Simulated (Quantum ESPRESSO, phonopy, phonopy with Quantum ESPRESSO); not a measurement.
# Grüneisen parameters and expansion of BeS (F-43m), part 8 of 8

Aim: how the vibrations of BeS shift with volume, and the expansion that follows.

What experiment has found for this phase:
- heat capacity C_P per formula unit 34.2 J/mol/K and bulk modulus 105 GPa near room temperature (given in “High-Throughput Prediction of Finite-Temperature Properties using the Quasi-Harmonic Approximation”, 2016, arXiv:1603.06924)

Quantum ESPRESSO 7.5; DFT LDA, scalar-relativistic, plane waves, GBRV ultrasoft pseudopotentials.

So far. Step 21 (Self-consistent run, V/V0 0.97): The run ends at a pressure of 3.28 GPa. Step 22 (Born charges and dielectric tensor): The Born charges sum to zero within 0.0050 e; the rest is removed before use. Acoustic frequencies in this log differ from zero by the error of the sum rule, which ph.x does not impose.

The database entry behind the starting cell differs from later determinations by our own check (0.1 to 0.3 % short, probably kX units), so it need not match the best structure at ambient conditions.

## (24) Lattice dynamics at this volume, V/V0 0.97

This step: DFT LDA, scalar-relativistic, plane waves, GBRV ultrasoft pseudopotentials (phonopy with Quantum ESPRESSO 4.10.0 / 7.5).

It took 1.9 min on 8 threads of Arm Neoverse N1, shared host.

Phonopy, LO-TO term from ph.x's tensors. Phonon branches along the path, in cm⁻¹:

| point | branch 1 | branch 2 | branch 3 | branch 4 | branch 5 | branch 6 |
| --- | --- | --- | --- | --- | --- | --- |
| Γ | 0 | 0 | 0 | 620 | 620 | 702 |
| halfway | 154 | 154 | 272 | 598 | 598 | 700 |
| X | 227 | 227 | 390 | 573 | 573 | 695 |
| halfway | 222 | 249 | 382 | 576 | 578 | 686 |
| U | 210 | 288 | 365 | 584 | 592 | 662 |
| jump to K | 210 | 288 | 365 | 584 | 592 | 662 |
| halfway | 128 | 195 | 279 | 609 | 612 | 671 |
| Γ | 0 | 0 | 0 | 620 | 620 | 702 |
| halfway | 112 | 112 | 264 | 613 | 613 | 681 |
| L | 160 | 160 | 385 | 605 | 605 | 653 |
| halfway | 192 | 250 | 368 | 593 | 613 | 642 |
| W | 262 | 265 | 359 | 578 | 613 | 644 |
| halfway | 244 | 245 | 376 | 576 | 586 | 676 |
| X | 227 | 227 | 390 | 573 | 573 | 695 |

The phonon branches as a text plot (rows in cm⁻¹):

```
    687 |****************        ************                ****
    658 |                ***  ***            *********   ****
    629 |**                 **   ***********          ***
    599 |  *******       **********         ******************
    570 |         *********                             *********
    541 |
    512 |
    482 |
    453 |
    424 |
    395 |          *****                         ****         ***
    365 |         *     ****                   **    *********
    336 |                   **
    307 |       **         *  **             **
    278 |     **         ** **  *           *          ****
    248 |              **     **                      *  ******
    219 |    *    *********      **        *         * **      **
    190 |       **         ***  *                   ***
    161 |  ** **              **   **          ******
    132 |    *                  ***      **  **
    102 |                        ****      **
     73 | ***                      ***  ***
     44 | *                          *  *
     15 |*                            **
         Γ           X  U|K            Γ         L        W     X
```

No mode is imaginary beyond numerical noise along the path. The highest zone-centre mode (no LO–TO term) moved by +4.4 % for a volume change of -3.0 %.

The time given is that of the 2 pw.x runs on displaced cells behind this step.

## (25) Self-consistent run, V/V0 1.05

A tight ground state at this cell gives the energy of this member; its pressure is the stress at this cutoff, which can carry an offset from the finite basis.

This step: DFT LDA, scalar-relativistic, plane waves, GBRV ultrasoft pseudopotentials (Quantum ESPRESSO 7.5).

System of this step: BeS. It takes space group F-43m (No. 216, cubic). Conventional cell: a = 4.875 Å, b = 4.875 Å, c = 4.875 Å, α = 90.00°, β = 90.00°, γ = 90.00°. Nearest to Be lie 4 S at 2.11 Å. Nearest to S lie 4 Be at 2.11 Å. Farther neighbours and most contacts between anions are not listed.

Input file scf.in:

```
 &control
    calculation='scf',
    prefix='x',
    outdir='./tmp',
    pseudo_dir='./pseudo',
    tprnfor=.true.,
    tstress=.true.,
 /
 &system
    ibrav=0,
    nat=2,
    ntyp=2,
    ecutwfc=45.0,
    ecutrho=270.0,
    occupations='fixed',
    nbnd=7,
 /
 &electrons
    conv_thr=1.0d-12,
    mixing_beta=0.7,
    electron_maxstep=100,
 /
ATOMIC_SPECIES
 Be      9.0122  Be.upf
 S      32.0600  S.upf
CELL_PARAMETERS angstrom
     0.000000000    2.437694563    2.437694563
     2.437694563    0.000000000    2.437694563
     2.437694563    2.437694563    0.000000000
ATOMIC_POSITIONS crystal
 Be     0.000000000   0.000000000   0.000000000
 S      0.250000000   0.250000000   0.250000000
K_POINTS automatic
 8 8 8 0 0 0
```

Command:

```sh
$ OMP_NUM_THREADS=1 mpirun -n 8 pw.x -nk 8 -in scf.in > scf.out
```

Output:

```text
[banner, memory and clock lines left out]
Program PWSCF v.7.5

     Message from routine setup:
     using ibrav=0 with symmetry is DISCOURAGED, use correct ibrav instead

     G-vector sticks info

     bravais-lattice index     =            0
     lattice parameter (alat)  =       6.5147  a.u.
     unit-cell volume          =     195.5080 (a.u.)^3
     number of atoms/cell      =            2
     number of atomic types    =            2
     number of electrons       =        10.00
[...]
atom    2 type  2   force =    -0.00000000    0.00000000    0.00000000

     Total force =     0.000000     Total SCF correction =     0.000000

     Computing stress (Cartesian axis) and pressure

          total   stress  (Ry/bohr**3)                   (kbar)     P=      -45.51
  -0.00030939   0.00000000  -0.00000000          -45.51        0.00       -0.00
   0.00000000  -0.00030939  -0.00000000            0.00      -45.51       -0.00
  -0.00000000  -0.00000000  -0.00030939           -0.00       -0.00      -45.51

     XML data file, charge density, pseudopotentials, collected wavefunctions
[key lines of the parts left out:]
!    total energy              =     -52.24857721 Ry
convergence has been achieved in   9 iterations
```

Wall time 3 s (8 MPI ranks); 23 s of CPU time.

The run ends at a pressure of -4.55 GPa.

## (26) Zone-centre response

In a polar crystal the Born charges and ε∞ give the long-range dipole term that a finite supercell misses. They are those of this k-mesh and were not tested on a denser one; where the gap is small they converge slowly, and the LO modes with them.

Input file ph.in:

```
phonons
 &inputph
    prefix='x',
    outdir='./tmp',
    fildyn='x.dyn',
    tr2_ph=1.0d-18,
    epsil=.true.,
 /
0.000000000 0.000000000 0.000000000
```

scf.in is that of step 25.

Command:

```sh
$ OMP_NUM_THREADS=1 mpirun -n 8 ph.x -nk 8 -in ph.in > ph.out
```

Output:

```text
[banner, memory and clock lines left out]
Program PHONON v.7.5

     ./tmp/x.save/

     IMPORTANT: XC functional enforced from input :
     Exchange-correlation= PZ
                           (   1   1   0   0   0   0   0)
     Any further DFT definition will be discarded
     Please, verify this is what you really want

     G-vector sticks info

     Reading collected, re-writing distributed wavefunctions in ./tmp/

     Number and degeneracy of irreps per q-point
       N         xq(1)         xq(2)         xq(3)   N irreps
[...]
freq (    1) =      -0.319435 [THz] =     -10.655200 [cm-1]
     freq (    2) =      -0.319435 [THz] =     -10.655200 [cm-1]
     freq (    3) =      -0.319435 [THz] =     -10.655200 [cm-1]
     freq (    4) =      16.572448 [THz] =     552.797355 [cm-1]
     freq (    5) =      16.572448 [THz] =     552.797355 [cm-1]
     freq (    6) =      16.572448 [THz] =     552.797355 [cm-1]
 **************************************************************************

     Mode symmetry, T_d (-43m)  point group:

     freq (   1-   3) =        -10.7  [cm-1]   --> T_2  G_15 P_4   I+R
     freq (   4-   6) =        552.8  [cm-1]   --> T_2  G_15 P_4   I+R
```

The job ended after 37 s (8 MPI ranks).

The Born charges sum to zero within 0.0064 e; the rest is removed before use. Acoustic frequencies in this log differ from zero by the error of the sum rule, which ph.x does not impose.

## (27) A displaced supercell

One atom (for the harmonic constants) or a pair of atoms (for the cubic ones) is moved by a few hundredths of an ångström; the forces on all atoms give a column of force constants. The threshold is tight because the forces are small.

System of this step: BeS. Symmetry: Cm, No. 8, monoclinic system. Conventional cell: a = 11.942 Å, b = 6.895 Å, c = 6.895 Å, α = 90.00°, β = 125.26°, γ = 90.00°. Nearest to Be lie 4 S at 2.09 to 2.13 Å. Nearest to Be lie 4 S at 2.11 Å. Be has 4 S at 2.11 Å nearest. Nearest to Be lie 4 S at 2.11 Å. Farther neighbours and most contacts between anions are not listed.

Input file disp-00001.in:

```
 &control
    calculation='scf',
    prefix='x',
    outdir='./tmp',
    pseudo_dir='./pseudo',
    tprnfor=.true.,
    disk_io='none',
 /
 &system
    ibrav=0,
    nat=16,
    ntyp=2,
    ecutwfc=45.0,
    ecutrho=270.0,
    occupations='fixed',
    nbnd=42,
 /
 &electrons
    conv_thr=1.0d-11,
    mixing_beta=0.7,
    electron_maxstep=100,
 /
ATOMIC_SPECIES
 Be      9.0122  Be.upf
 S      32.0600  S.upf
CELL_PARAMETERS angstrom
     0.000000000    4.875389126    4.875389126
     4.875389126    0.000000000    4.875389126
     4.875389126    4.875389126    0.000000000
ATOMIC_POSITIONS crystal
 Be     0.002900719   0.000000000   0.000000000
 Be     0.500000000   0.000000000   0.000000000
 Be     0.000000000   0.500000000   0.000000000
 Be     0.500000000   0.500000000   0.000000000
 Be     0.000000000   0.000000000   0.500000000
 Be     0.500000000   0.000000000   0.500000000
 Be     0.000000000   0.500000000   0.500000000
 Be     0.500000000   0.500000000   0.500000000
 S      0.125000000   0.125000000   0.125000000
 S      0.625000000   0.125000000   0.125000000
 S      0.125000000   0.625000000   0.125000000
 S      0.625000000   0.625000000   0.125000000
 S      0.125000000   0.125000000   0.625000000
 S      0.625000000   0.125000000   0.625000000
 S      0.125000000   0.625000000   0.625000000
 S      0.625000000   0.625000000   0.625000000
K_POINTS automatic
 3 3 3 0 0 0
```

Command:

```sh
$ OMP_NUM_THREADS=1 mpirun -n 4 pw.x -nk 4 -in disp-00001.in > disp-00001.out
```

Output:

```text
[banner, memory and clock lines left out]
Program PWSCF v.7.5

     Message from routine setup:
     using ibrav=0 with symmetry is DISCOURAGED, use correct ibrav instead

     G-vector sticks info

     bravais-lattice index     =            0
     lattice parameter (alat)  =      13.0294  a.u.
     unit-cell volume          =    1564.0637 (a.u.)^3
     number of atoms/cell      =           16
     number of atomic types    =            2
     number of electrons       =        80.00
[...]
atom    1 type  1   force =    -0.00020722   -0.00494574   -0.00494574
     atom    2 type  1   force =     0.00000363    0.00077518    0.00077518
     atom    3 type  1   force =     0.00037384   -0.00053918    0.00040345
[...]
atom   15 type  2   force =    -0.00001808   -0.00000749   -0.00000749
     atom   16 type  2   force =     0.00001773   -0.00000730   -0.00000730

     Total force =     0.008285     Total SCF correction =     0.000001
     Message from routine punch:
     Nothing written, as per user request (disk_io='none')
[key lines of the parts left out:]
!    total energy              =    -417.98683834 Ry
convergence has been achieved in  18 iterations
```

Elapsed: 2.1 min, on 4 MPI ranks; 8.5 min of CPU time.

## (28) Lattice dynamics at this volume, V/V0 1.05

This step: DFT LDA, scalar-relativistic, plane waves, GBRV ultrasoft pseudopotentials (phonopy with Quantum ESPRESSO 4.10.0 / 7.5).

Run time: 2.2 min. Hardware: 8 threads; 17 min of CPU time.

Phonopy, LO-TO term from ph.x's tensors. The phonon branches at the labelled points (cm⁻¹):

| point | branch 1 | branch 2 | branch 3 | branch 4 | branch 5 | branch 6 |
| --- | --- | --- | --- | --- | --- | --- |
| Γ | 0 | 0 | 0 | 553 | 553 | 650 |
| halfway | 155 | 155 | 251 | 526 | 526 | 648 |
| X | 232 | 232 | 358 | 494 | 494 | 644 |
| halfway | 227 | 251 | 351 | 497 | 501 | 632 |
| U | 215 | 286 | 334 | 507 | 522 | 604 |
| jump to K | 215 | 286 | 334 | 507 | 522 | 604 |
| halfway | 132 | 190 | 259 | 539 | 542 | 616 |
| Γ | 0 | 0 | 0 | 553 | 553 | 650 |
| halfway | 114 | 114 | 244 | 543 | 543 | 628 |
| L | 164 | 164 | 357 | 532 | 532 | 598 |
| halfway | 195 | 244 | 341 | 518 | 549 | 579 |
| W | 260 | 265 | 327 | 499 | 556 | 575 |
| halfway | 246 | 247 | 345 | 497 | 513 | 621 |
| X | 232 | 232 | 358 | 494 | 494 | 644 |

The phonon branches as a text plot (rows in cm⁻¹):

```
    636 |****************        ************                 ***
    609 |                **     *            *******        **
    582 |                  *****                    ********
    555 |****              ******************        *******
    528 |    *****       **********          **********     *
    501 |         *********                            **********
    474 |
    447 |
    420 |
    393 |
    365 |            **                          ****          **
    338 |         ***  ****                    **    **********
    311 |                  ***
    284 |       **       ***  **             **         **
    257 |     **       **   **  *           *         ** *****
    230 |          *******    **                     *  *     ***
    203 |    *    *       **    ***        *        * **
    176 |       **          **                   *****
    149 |     **              ** ****          **
    122 |  ***                  *        ** ***
     95 |  **                    ****      *
     68 | *                        ***  ***
     41 | *                          *  *
     14 |*                            **
         Γ           X  U|K            Γ         L        W     X
```

No mode is imaginary beyond numerical noise along the path. The highest zone-centre mode (no LO–TO term) moved by -6.8 % for a volume change of +5.0 %.

The time given is that of the 2 pw.x runs on displaced cells behind this step.

## (29) Mode Grüneisen parameters

This step: DFT LDA, scalar-relativistic, plane waves, GBRV ultrasoft pseudopotentials (phonopy 4.10.0).

Numbers from this step:

- share of modes with a negative Grüneisen parameter: 0.206

Mean Grüneisen, by row:

| T (K) | heat-capacity-weighted mean | root mean square |
| --- | --- | --- |
| 50 | -0.062 | 0.329 |
| 100 | 0.142 | 0.53 |
| 200 | 0.538 | 0.889 |
| 300 | 0.703 | 1.011 |
| 500 | 0.803 | 1.078 |
| 800 | 0.839 | 1.101 |

Mean mode Grueneisen parameter against wavenumber:

| wavenumber (cm⁻¹) | mean mode Grueneisen parameter |
| --- | --- |
| 11 | - |
| 34 | -0.226 |
| 57 | 0.00487 |
| 80 | -0.131 |
| 102 | -0.125 |
| 125 | -0.0893 |
| 148 | -0.106 |
| 170 | -0.14 |
| 193 | -0.112 |
| 216 | -0.0158 |
| 239 | 0.158 |
| 261 | 0.298 |
| 284 | 0.395 |
| 307 | 0.965 |
| 330 | 0.984 |
| 352 | 1.01 |
| 375 | 1.01 |
| 398 | - |
| 420 | - |
| 443 | - |
| 466 | - |
| 489 | - |
| 511 | - |
| 534 | 1.83 |
| 557 | 1.71 |
| 580 | 1.52 |
| 602 | 1.4 |
| 625 | 1.25 |
| 648 | 1.09 |
| 670 | 1.01 |

Volume series, by row:

| V/V0 | V (Å³/atom) | pressure (GPa) | E - E0 (meV/atom) | gap (eV) | zero-point energy (meV/atom) | lowest on the path (cm⁻¹) | highest at Gamma without the LO-TO term (cm⁻¹) |
| --- | --- | --- | --- | --- | --- | --- | --- |
| 0.97 | 13.38 | 3.282 | 4.222 | 2.753 | 80.32 | 0 | 619.9 |
| 0.985 | 13.59 | 1.577 | 1.048 | 2.789 | 78.95 | 0 | 606.8 |
| 1 | 13.8 | -0.011 | 0 | 2.824 | 77.61 | 0 | 593.9 |
| 1.015 | 14 | -1.488 | 0.929 | 2.857 | 76.31 | 0 | 581.4 |
| 1.03 | 14.21 | -2.864 | 3.7 | 2.889 | 75.02 | 0 | 569.2 |
| 1.05 | 14.49 | -4.551 | 10.03 | 2.929 | 73.34 | 0 | 553.3 |

Table of optical frequency at Gamma without the LO-TO term, mode 4 by V/V0:

| V/V0 | optical frequency at Gamma without the LO-TO term, mode 4 (cm⁻¹) |
| --- | --- |
| 0.9700 | 620 |
| 0.9850 | 607 |
| 1.0000 | 594 |
| 1.0150 | 581 |
| 1.0300 | 569 |
| 1.0500 | 553 |

Grüneisen at points, by row:

| point | branch | frequency (cm⁻¹) | mode Grüneisen parameter |
| --- | --- | --- | --- |
| Γ | 4 | 593.9 | 1.42 |
| Γ | 6 | 681.1 | 0.97 |
| X | 1 | 229 | -0.29 |
| X | 3 | 377.2 | 1.08 |
| X | 4 | 542.1 | 1.85 |
| X | 6 | 675.1 | 0.97 |
| U | 1 | 212.2 | -0.3 |
| U | 2 | 287.8 | 0.1 |
| U | 3 | 352.7 | 1.11 |
| U | 4 | 554.1 | 1.76 |
| U | 5 | 564.5 | 1.56 |
| U | 6 | 639.1 | 1.18 |
| K | 1 | 212.2 | -0.3 |
| K | 2 | 287.8 | 0.1 |
| K | 3 | 352.7 | 1.11 |
| K | 4 | 554.1 | 1.76 |
| K | 5 | 564.5 | 1.56 |
| K | 6 | 639.1 | 1.18 |
| L | 1 | 161.7 | -0.33 |
| L | 3 | 374.5 | 0.95 |
| L | 4 | 576.5 | 1.59 |
| L | 6 | 630.9 | 1.11 |
| W | 1 | 262.1 | 0.07 |
| W | 2 | 265.2 | -0.05 |
| W | 3 | 346.4 | 1.15 |
| W | 4 | 547.7 | 1.83 |
| W | 5 | 590.8 | 1.22 |
| W | 6 | 617.2 | 1.42 |

## (30) Free-energy fit

This step gave:

- volume expansion coefficient at 300 K: 15.74 1e-6/K
- isothermal bulk modulus at 300 K: 97.99 GPa
- C_P at 300 K: 17.90 J/mol-atom/K
- Grüneisen parameter at 300 K: 0.727

The energy (each curve on its own zero) by volume; values in meV/atom:

| volume (Å³/atom) | static | F at 0 K | F at 300 K | F at 900 K |
| --- | --- | --- | --- | --- |
| 13.382 | 4.22 | 7.62 | 8.16 | 12.4 |
| 13.589 | 1.05 | 3.07 | 3.42 | 6.06 |
| 13.796 | 0 | 0.69 | 0.83 | 1.82 |
| 14.003 | 0.93 | 0.31 | 0.23 | -0.47 |
| 14.210 | 3.7 | 1.79 | 1.48 | -0.94 |
| 14.486 | 10.0 | 6.45 | 5.81 | 1.04 |

Phonopy-qha, vinet fit of F(V) at each temperature; no electronic free energy. Qha vinet, by row:

| T (K) | fitted volume (Å³/atom) | alpha_V (1e-6/K) | B_T (GPa) | C_P (J/mol-atom/K) | Grueneisen |
| --- | --- | --- | --- | --- | --- |
| 100 | 13.94 | 1.27 | 99.39 | 5.594 | 0.1878 |
| 150 | 13.94 | 4.69 | 99.21 | 9.64 | 0.4043 |
| 200 | 13.95 | 8.91 | 98.88 | 13.11 | 0.5645 |
| 250 | 13.95 | 12.71 | 98.47 | 15.85 | 0.6648 |
| 300 | 13.96 | 15.74 | 97.99 | 17.9 | 0.7271 |
| 350 | 13.98 | 18.08 | 97.47 | 19.42 | 0.7676 |
| 400 | 13.99 | 19.89 | 96.93 | 20.55 | 0.7952 |
| 450 | 14 | 21.3 | 96.37 | 21.41 | 0.815 |
| 500 | 14.02 | 22.44 | 95.8 | 22.08 | 0.8298 |
| 550 | 14.04 | 23.38 | 95.22 | 22.61 | 0.8413 |
| 600 | 14.05 | 24.16 | 94.63 | 23.03 | 0.8505 |
| 650 | 14.07 | 24.83 | 94.04 | 23.38 | 0.8582 |
| 700 | 14.09 | 25.42 | 93.44 | 23.66 | 0.8647 |
| 750 | 14.1 | 25.95 | 92.83 | 23.91 | 0.8703 |
| 800 | 14.12 | 26.42 | 92.22 | 24.12 | 0.8754 |
| 850 | 14.14 | 26.86 | 91.61 | 24.3 | 0.8799 |

Volume expansion coefficient, phonopy-qha, Vinet against temperature:

| temperature (K) | volume expansion coefficient, phonopy-qha, Vinet (1e-6/K) |
| --- | --- |
| 75 | 0.35 |
| 125 | 2.77 |
| 150 | 4.69 |
| 200 | 8.91 |
| 225 | 10.9 |
| 275 | 14.3 |
| 300 | 15.7 |
| 350 | 18.1 |
| 375 | 19.0 |
| 425 | 20.6 |
| 450 | 21.3 |
| 500 | 22.4 |
| 525 | 22.9 |
| 575 | 23.8 |
| 600 | 24.2 |
| 650 | 24.8 |
| 675 | 25.1 |
| 725 | 25.7 |
| 750 | 25.9 |
| 800 | 26.4 |
| 825 | 26.6 |
| 875 | 27.1 |

The fit gives a volume expansion of 15.7 × 10⁻⁶/K at 300 K.

## (31) Summary of results

- volume expansion coefficient at 300 K: 15.74 1e-6/K
- isothermal bulk modulus at 300 K: 97.99 GPa
- C_P at 300 K: 17.90 J/mol-atom/K
- Grüneisen parameter at 300 K: 0.727
- mean mode Grüneisen parameter at 300 K: 0.703

In words: Near room temperature BeS expands by 15.7 × 10⁻⁶/K in volume by LDA, with C_P = 17.9 J/(mol K) per mole of atoms and B_T = 98.0 GPa. The q-mesh is coarse, and the expansion can converge slowly with it. C_P at room temperature is 72 % of the classical 3R an atom, so the stiffest modes are still partly frozen out. A measured bulk modulus near room temperature is 105 GPa (arXiv:1603.06924); the calculated 98.0 GPa differs by -7 %. The table does not say whether its value is isothermal or adiabatic. A measured heat capacity per formula unit near room temperature is 34.2 J/mol/K (arXiv:1603.06924); the calculated 35.8 J/mol/K differs by +5 %. The heat-capacity-weighted Grüneisen parameter goes from -0.062 at 50 K to 0.839 at 800 K; 21 % of the modes stiffen on expansion. Weighting γ by the density of states and each mode's heat capacity at 300 K, the lowest third of the frequency range (cuts at 230 and 460 cm⁻¹) pulls the cell inward, while the rest pushes it outward. Among the labelled points γ is largest for branch 4 at X (542 cm⁻¹, 1.9) and most negative for branch 1 at L (162 cm⁻¹, -0.33). The supercell is small: only its own wavevectors are exact, and branches between them are interpolated and can be misplaced.

[Logs are printed without paths, hosts, clocks, repeated set-up lines and the standing remarks that a program may print on its own settings, such as how far it seeks lower states.]

[Hosts, paths, dates, database ids (printed as entryN), source tags and the programs' standing remarks are cut or masked in the printed files.]

[A step with changed settings may run another functional than the one named; its input shows which.]

[Of the runs on displaced cells, only some may be shown.]
